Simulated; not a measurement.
# Calculated records

**Br_O in Na3BrO from one Python script**

The cell holds 60 atoms: 36 Na, 13 Br and 11 O. Its edges and angles: a = 10.156 Å, b = 12.847 Å, c = 9.084 Å, α = 90.0°, β = 90.0°, γ = 108.4°. It derives from Na3BrO (space group Pm-3m). Nearest the centre at fractional (0.667, 0.417, 0.750): Br30 at 0.00 Å, Na51 at 2.27 Å, Na18 at 2.27 Å, Na9 at 2.27 Å, Na47 at 2.27 Å, Na24 at 2.27 Å, Na20 at 2.27 Å, Br57 at 3.93 Å.

- method: plane-wave PAW DFT, PBEsol; Python script: charge states of a defect supercell, host, and levels with image-charge correction and alignment
- program: unnamed code
- settings: 1x1x1 shifted 0.25 0.25 0.25 k-mesh, twin task dl-41347e8e44a50c80
- cost: 1 run, 10 min in all on 4 threads of Arm Neoverse V2, shared host (the runs of this entry)
- notes: The program calls the alignment of potentials doubtful for this cell, and part of the corrections rests on it. Only the listed charges were run, so further levels can’t show. Keep in mind: one k-point off the zone centre stands for the whole zone; PBEsol makes the gap too small and tends to spread out bound carriers; where a gas molecule sets a chemical potential or the host’s formation energy, its binding is uncorrected.
- gap of the host: 1.94 eV
- level (plus 1/0): 1.98 eV from the valence top, at or inside a band

The script places no level clear of the bands, in a gap of 1.94 eV. (+1/0) falls at or inside a band, where the carrier may not be bound to the defect.

[Hosts, paths, dates, database ids (printed as entryN), source tags and the programs' standing remarks are cut or masked in the printed files.]
